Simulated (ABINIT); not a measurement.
An input for ABINIT 10.8.3 (BaO (Fm-3m)):

```
acell 3*1.0 Angstrom
rprim 
  -0.000000000000 2.750000000000 2.750000000000
  2.750000000000 -0.000000000000 2.750000000000
  2.750000000000 2.750000000000 -0.000000000000
ntypat 2
znucl 56 8
natom 2
typat 1 2
xred 
  0.000000000000 0.000000000000 0.000000000000
  0.500000000000 0.500000000000 0.500000000000
pp_dirpath "pseudos"
pseudos "Ba.upf, O.upf"
ecut 36
ngkpt 4 4 4
nshiftk 1
shiftk 0 0 0
kptopt 1
chksymbreak 0
istwfk *1
occopt 1
irdwfk 1
optdriver 4
nband 31
gwcalctyp 27
ecutsigx 36
symsigma 0
nkptgw 8
kptgw 
  0.0000000000 0.0000000000 0.0000000000
  0.2500000000 0.0000000000 0.0000000000
  0.5000000000 0.0000000000 0.0000000000
  0.2500000000 0.2500000000 0.0000000000
  0.5000000000 0.2500000000 0.0000000000
  -0.2500000000 0.2500000000 0.0000000000
  0.5000000000 0.5000000000 0.0000000000
  -0.2500000000 0.5000000000 0.2500000000
bdgw 
  1 14
  1 14
  1 14
  1 14
  1 14
  1 14
  1 14
  1 14
ecuteps 3.2
irdscr 1
indata_prefix "in"
outdata_prefix "out"
tmpdata_prefix "tmp"
```

The database entry behind the starting cell differs from later determinations by our own check (about 0.7 % short), so it need not match the best structure at ambient conditions.

```sh
OMP_NUM_THREADS=1 mpirun -n 4 abinit run.abi > log
```

Q: Estimate wall time and host memory on 4 MPI ranks of Arm Neoverse V2, shared host.

It took 17 s; on shared hardware allow 8.4 s to 34 s. Peak host memory was 0.96 GiB.

[Paths, hosts, dates, memory and timing lines, banners, echoed tables and standing remarks are left out of the program output.]

[Logs are printed without paths, hosts, clocks, repeated set-up lines and the standing remarks that a program may print on its own settings, such as how far it seeks lower states.]

[Runs of the session that timed out or met a known fault of the program may be left out.]

[Hosts, paths, dates, database ids (printed as entryN), source tags and the programs' standing remarks are cut or masked in the printed files.]

[G0W0 gaps are taken among the corrected bands and points alone; a level outside them can change the order at an edge.]

[Where the unnamed code stands beside ABINIT at settings called matched, ABINIT's density can come from a denser mesh and the files from another edition; pairs whose starting gaps differed by over 0.03 eV were left out, so agreement reads better than it is.]
